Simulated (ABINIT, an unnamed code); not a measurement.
# How the form of the self-energy moves the gap of BeTe (F-43m), part 2 of 2

Aim: compare treatments of exchange, screening and correlation for the gap of BeTe (F-43m).

ABINIT 10.8.3.22 (patched build); LDA and many-body steps on it, plane waves. Known limits of the many-body steps: not at the basis limit; exchange with frozen shells missing; no spin-orbit coupling; coarse k mesh.

So far. Step 5 (G0W0, Hybertsen-Louie plasmon pole): Against G0W0 in ABINIT (4×4×4 mesh, 38 bands, screening to 114.3 eV, Godby-Needs plasmon pole), the gap moves by −0.063 eV. Step 6 (G0W0, Engel-Farid plasmon pole): Against G0W0 in ABINIT (4×4×4 mesh, 38 bands, screening to 114.3 eV, Godby-Needs plasmon pole), the gap moves by +0.010 eV.

The database entry behind the starting cell differs from later determinations by our own check (an axis about 1.5 % short against later determinations), so it need not match the best structure at ambient conditions.

### Step 7. One-shot COHSEX

This step: one-shot COHSEX on LDA, plane waves, norm-conserving pseudopotentials.

Contents of run.abi:

```
acell 3*1.0 Angstrom
rprim 
  -0.000000000000 2.770000000000 2.770000000000
  2.770000000000 -0.000000000000 2.770000000000
  2.770000000000 2.770000000000 -0.000000000000
ntypat 2
znucl 4 52
natom 2
typat 1 2
xred 
  0.000000000000 0.000000000000 0.000000000000
  0.250000000000 0.250000000000 0.250000000000
pp_dirpath "pseudos"
pseudos "Be.upf, Te.upf"
ecut 38
ngkpt 4 4 4
nshiftk 1
shiftk 0 0 0
kptopt 1
chksymbreak 0
istwfk *1
occopt 1
irdwfk 1
optdriver 4
nband 38
gwcalctyp 7
ecutsigx 38
symsigma 1
nkptgw 2
kptgw 
  0.0000000000 0.0000000000 0.0000000000
  0.5000000000 0.5000000000 0.0000000000
bdgw 
  8 13
  9 12
ecuteps 4.2
irdscr 1
indata_prefix "in"
outdata_prefix "out"
tmpdata_prefix "tmp"
```

Run with:

```bash
$ abinit run.abi > log
```

Numbers of over 12 decimals in the logs are rounded to 6 here.

The log of the run:

```text
.Version 10.8.3.22 of ABINIT. v10.8.2 released Aug 2026.

 Symmetries : space group F-4 3 m (#216); Bravais cF (face-center cubic)
[... echo of the input left out ...]
== DATASET  1 ==================================================================
-   mpi_nproc: 1, omp_nthreads: -1 (-1 if OMP is not activated)

--- !DatasetInfo
iteration_state: {dtset: 1, }
dimensions: {natom: 2, nkpt: 8, mband: 38, nsppol: 1, nspinor: 1, nspden: 1, mpw: 3250, }
cutoff_energies: {ecut:  38.0, pawecutdg:  -1.0, }
[...]
Band     E0 <VxcDFT>   SigX SigC(E0)      Z dSigC/dE  Sig(E)    E-E0       E
[...]
11   6.252  -9.265  -4.980  -4.961   1.000   0.000  -9.940  -0.675   5.577
       12   7.107  -9.984  -5.491  -5.050   1.000   0.000 -10.541  -0.557   6.550

== END DATASET(S) ==============================================================
================================================================================

 -outvars: echo values of variables after computation  --------
           etotal      0.0000000000E+00
            nband          38
             nkpt           8
          spgroup         216
 [... the other variables as echoed above ...]

 Calculation completed.
```

Numbers from this step:

* quasiparticle gap on the points computed: 3.478 eV
* starting gap on the mesh: 1.775 eV
* k of the valence top: 0, 0, 0
* k of the conduction bottom: 0.5, 0.5, 0
* least direct quasiparticle gap on the computed points: 5.504 eV

Against G0W0 in ABINIT (4×4×4 mesh, 38 bands, screening to 114.3 eV, Godby-Needs plasmon pole), the gap moves by +0.437 eV.

### Step 8. One-shot Hartree-Fock

This step: one-shot Hartree-Fock on LDA, plane waves, norm-conserving pseudopotentials.

Edit run.abi of step 7 so:

```diff
@@ -24,4 +24,4 @@
 optdriver 4
-nband 38
-gwcalctyp 7
+nband 14
+gwcalctyp 5
 ecutsigx 38
@@ -35,4 +35,3 @@
   9 12
-ecuteps 4.2
-irdscr 1
+ixc_sigma 40
 indata_prefix "in"
```

Run with:

```bash
$ abinit run.abi > log
```

The log of the run:

```text
.Version 10.8.3.22 of ABINIT. v10.8.2 released Aug 2026.

 Symmetries : space group F-4 3 m (#216); Bravais cF (face-center cubic)
[... echo of the input left out ...]
== DATASET  1 ==================================================================
-   mpi_nproc: 1, omp_nthreads: -1 (-1 if OMP is not activated)

--- !DatasetInfo
iteration_state: {dtset: 1, }
dimensions: {natom: 2, nkpt: 8, mband: 14, nsppol: 1, nspinor: 1, nspden: 1, mpw: 3250, }
cutoff_energies: {ecut:  38.0, pawecutdg:  -1.0, }
[...]
Band     E0 <VxcDFT>   SigX SigC(E0)      Z dSigC/dE  Sig(E)    E-E0       E
[...]
11   6.252  -9.265  -4.980   0.000   1.000   0.000  -4.980   4.285  10.537
       12   7.107  -9.984  -5.491   0.000   1.000   0.000  -5.491   4.493  11.600

== END DATASET(S) ==============================================================
================================================================================

 -outvars: echo values of variables after computation  --------
           etotal      0.0000000000E+00
            nband          14
             nkpt           8
          spgroup         216
 [... the other variables as echoed above ...]

 Calculation completed.
```

Numbers from this step:

```
quasiparticle gap on the points computed              : 8.621 eV
starting gap on the mesh                              : 1.775 eV
k of the valence top                                  : 0, 0, 0
k of the conduction bottom                            : 0.5, 0.5, 0
least direct quasiparticle gap on the computed points : 11.06 eV
```

Against G0W0 in ABINIT (4×4×4 mesh, 38 bands, screening to 114.3 eV, Godby-Needs plasmon pole), the gap moves by +5.580 eV.

### Step 9. Screening, 4×4×4 mesh, 38 bands, screening to 114.3 eV

This step: RPA screening on LDA, plane waves, norm-conserving pseudopotentials.

Edit run.abi of step 8 so:

```diff
@@ -23,15 +23,14 @@
 irdwfk 1
-optdriver 4
-nband 14
-gwcalctyp 5
-ecutsigx 38
-symsigma 1
-nkptgw 2
-kptgw 
-  0.0000000000 0.0000000000 0.0000000000
-  0.5000000000 0.5000000000 0.0000000000
-bdgw 
-  8 13
-  9 12
-ixc_sigma 40
+optdriver 3
+nband 38
+ecuteps 4.2
+inclvkb 2
+awtr 1
+symchi 1
+gwcalctyp 2
+nfreqre 16
+freqremax 40 eV
+nfreqim 8
+spmeth 1
+nomegasf 120
 indata_prefix "in"
```

Run with:

```bash
$ abinit run.abi > log
```

The log of the run:

```text
.Version 10.8.3.22 of ABINIT. v10.8.2 released Aug 2026.

 Symmetries : space group F-4 3 m (#216); Bravais cF (face-center cubic)
[... echo of the input left out ...]
== DATASET  1 ==================================================================
-   mpi_nproc: 1, omp_nthreads: -1 (-1 if OMP is not activated)

--- !DatasetInfo
iteration_state: {dtset: 1, }
dimensions: {natom: 2, nkpt: 8, mband: 38, nsppol: 1, nspinor: 1, nspden: 1, mpw: 3250, }
cutoff_energies: {ecut:  38.0, pawecutdg:  -1.0, }
electrons: {nelect:   2.00000000E+01, charge:   0.00000000E+00, occopt:   1.00000000E+00, tsmear:   1.00000000E-02, }

 SCREENING: Calculation of the susceptibility and dielectric matrices

 Based on a program developped by R.W. Godby, V. Olevano, G. Onida, and L. Reining.
 Incorporated in ABINIT by V. Olevano, G.-M. Rignanese, and M. Torrent.
.Using double precision arithmetic ; gwpc =  8

[... cell and pseudopotentials left out ...]
--------------------------------------------------------------------------------

 ==== K-mesh for the wavefunctions ====
 Number of points in the irreducible wedge :     8
[... list of points left out ...]
 Together with 24 symmetry operations and time-reversal symmetry
 yields    64 points in the full Brillouin Zone.

 ==== Q-mesh for the screening function ====
 Number of points in the irreducible wedge :     8
[... list of points left out ...]
 Together with 24 symmetry operations and time-reversal symmetry
 yields    64 points in the full Brillouin Zone.

 setmesh: FFT mesh size selected  =    27x   27x   27
          total number of points  =        19683

 vcoul_init : cutoff-mode = AUXILIARY_FUNCTION
 q-points for optical limit:   1
     1)      0.000010    0.000020    0.000030

- screening: taking advantage of time-reversal symmetry
- Maximum band index for partially occupied states nbvw = 10
- Remaining bands to be divided among processors   nbcw = 28
- Number of bands treated by each node ~28

 Number of electrons calculated from density =   20.0000; Expected =   20.0000
 average of density, n =  0.069721
 r_s =    1.5072
 omega_plasma =   25.4705 [eV]

 calculating chi0 at frequencies [eV] :
  1    0.000000E+00    0.000000E+00
  2    2.666667E+00    0.000000E+00
  3    5.333333E+00    0.000000E+00
[...]
23    0.000000E+00    6.486896E+01
 24    0.000000E+00    9.133620E+01

--------------------------------------------------------------------------------
  q-point number  1        q = ( 0.000000, 0.000000, 0.000000) [r.l.u.]
--------------------------------------------------------------------------------
[... chi0 elements left out ...]
  [... further frequencies ...]

 No. of calculated frequencies >  15, stop printing
 For q-point:  0.000010 0.000020 0.000030
  dielectric constant =   9.4247
  dielectric constant without local fields =  10.7409

  Average fulfillment of the sum rule on Im[epsilon] for q-point    1 :     43.36  [%]
[... wings left out ...]
  q-point number  2        q = ( 0.250000, 0.000000, 0.000000) [r.l.u.]
--------------------------------------------------------------------------------
[... chi0 elements left out ...]
  [... further frequencies ...]

 No. of calculated frequencies >  15, stop printing
  Average fulfillment of the sum rule on Im[epsilon] for q-point    2 :     60.95  [%]

 [... 6 further q-points ...]
```

This step gave:

```
ε∞ with local fields, on this mesh, along the program's q direction : 9.425
the same without local fields                                       : 10.74
plasma frequency                                                    : 25.47 eV
plane waves in the screening matrix                                 : 113
```

### Step 10. G0W0, contour deformation

This step: G0W0 on LDA, plane waves, norm-conserving pseudopotentials.

Edit run.abi of step 9 so:

```diff
@@ -23,14 +23,16 @@
 irdwfk 1
-optdriver 3
+optdriver 4
 nband 38
+gwcalctyp 2
+ecutsigx 38
+symsigma 1
+nkptgw 2
+kptgw 
+  0.0000000000 0.0000000000 0.0000000000
+  0.5000000000 0.5000000000 0.0000000000
+bdgw 
+  8 13
+  9 12
 ecuteps 4.2
-inclvkb 2
-awtr 1
-symchi 1
-gwcalctyp 2
-nfreqre 16
-freqremax 40 eV
-nfreqim 8
-spmeth 1
-nomegasf 120
+irdscr 1
 indata_prefix "in"
```

Run with:

```bash
$ abinit run.abi > log
```

The log of the run:

```text
.Version 10.8.3.22 of ABINIT. v10.8.2 released Aug 2026.

 Symmetries : space group F-4 3 m (#216); Bravais cF (face-center cubic)
[... echo of the input left out ...]
== DATASET  1 ==================================================================
-   mpi_nproc: 1, omp_nthreads: -1 (-1 if OMP is not activated)

--- !DatasetInfo
iteration_state: {dtset: 1, }
dimensions: {natom: 2, nkpt: 8, mband: 38, nsppol: 1, nspinor: 1, nspden: 1, mpw: 3250, }
cutoff_energies: {ecut:  38.0, pawecutdg:  -1.0, }
[...]
Band     E0 <VxcDFT>   SigX SigC(E0)      Z dSigC/dE  Sig(E)    E-E0       E
[...]
12   7.107  -9.984  -5.491  -3.449   0.794  -0.259  -9.156   0.829   7.936
       12   0.000   0.000   0.000   0.000   0.000   0.000   0.000   0.000   0.000

== END DATASET(S) ==============================================================
================================================================================

 -outvars: echo values of variables after computation  --------
           etotal      0.0000000000E+00
            nband          38
             nkpt           8
          spgroup         216
 [... the other variables as echoed above ...]

 Calculation completed.
```

This step gave:

- G0W0 gap on the points computed: 3.041 eV
- starting gap on the mesh: 1.775 eV
- k of the valence top: 0, 0, 0
- k of the conduction bottom: 0.5, 0.5, 0
- least direct G0W0 gap on the computed points: 5.155 eV

Against G0W0 in ABINIT (4×4×4 mesh, 38 bands, screening to 114.3 eV, Godby-Needs plasmon pole), the gap moves by +0.000 eV.

### Step 11. The runs together

| run | mesh | bands | screening cutoff (eV) | DFT gap (eV) | gap on the mesh (eV) | direct (eV) | ε∞ used |
| --- | --- | --- | --- | --- | --- | --- | --- |
| G0W0, Godby-Needs plasmon pole | 4×4×4 | 38 | 114.3 | 1.775 | 3.041 | 5.169 | 9.26 |
| G0W0, Hybertsen-Louie plasmon pole | 4×4×4 | 38 | 114.3 | 1.775 | 2.978 | 5.179 | 9.26 |
| G0W0, Engel-Farid plasmon pole | 4×4×4 | 38 | 114.3 | 1.775 | 3.051 | 5.212 | 9.26 |
| one-shot COHSEX | 4×4×4 | 38 | 114.3 | 1.775 | 3.478 | 5.504 | 9.26 |
| one-shot Hartree-Fock | 4×4×4 | - | - | 1.775 | 8.621 | 11.061 | - |
| G0W0, contour deformation | 4×4×4 | 38 | 114.3 | 1.775 | 3.041 | 5.155 | 9.42 |

### Step 12. What came out

| Property | Result |
| --- | --- |
| G0W0, Godby-Needs plasmon pole | 3.041 eV |
| G0W0, Hybertsen-Louie plasmon pole | 2.978 eV |
| G0W0, Engel-Farid plasmon pole | 3.051 eV |
| one-shot COHSEX | 3.478 eV |
| one-shot Hartree-Fock | 8.621 eV |
| G0W0, contour deformation | 3.041 eV |
| known limits | not at the basis limit; exchange with frozen shells missing; no spin-orbit coupling; coarse k mesh |

**Reading.** G0W0, Hybertsen-Louie plasmon pole: −0.063 eV against G0W0, Godby-Needs plasmon pole. G0W0, Engel-Farid plasmon pole: +0.010 eV against G0W0, Godby-Needs plasmon pole. One-shot COHSEX: +0.437 eV against G0W0, Godby-Needs plasmon pole. One-shot Hartree-Fock: +5.580 eV against G0W0, Godby-Needs plasmon pole. G0W0, contour deformation: no change against G0W0, Godby-Needs plasmon pole. Bare exchange alone opens the gap to 8.62 eV; against G0W0, correlation takes back 5.58 eV. Static COHSEX lies above G0W0: it lacks the factor Z and overstates the Coulomb hole of the filled states. Bands and cutoff are finite, so the gap is not at the basis limit. The miss can reach some tenths of an eV and take either sign; the mesh is an error of its own. In the G0W0 runs levels were corrected at 2 k points alone, so a gap called «on the mesh» is the least over those, and an edge elsewhere would be missed. The 4×4×4 mesh is coarse for this cell, which bears on the long-range parts of exchange and screening. The norm-conserving file of at least one element keeps a d shell over frozen s and p shells of the same row. Exchange with those shells is missing from the self-energy, an error of 0.3 to 0.9 eV in cases checked, whose sign depends on which edge lies on those atoms. The many-body steps are scalar-relativistic: spin-orbit coupling is not in them.

[Paths, hosts, dates, memory and timing lines, banners, echoed tables and standing remarks are left out of the program output.]

[Logs are printed without paths, hosts, clocks, repeated set-up lines and the standing remarks that a program may print on its own settings, such as how far it seeks lower states.]

[Runs of the session that timed out or met a known fault of the program may be left out.]

[Hosts, paths, dates, database ids (printed as entryN), source tags and the programs' standing remarks are cut or masked in the printed files.]

[G0W0 gaps are taken among the corrected bands and points alone; a level outside them can change the order at an edge.]

[Where the unnamed code stands beside ABINIT at settings called matched, ABINIT's density can come from a denser mesh and the files from another edition; pairs whose starting gaps differed by over 0.03 eV were left out, so agreement reads better than it is.]
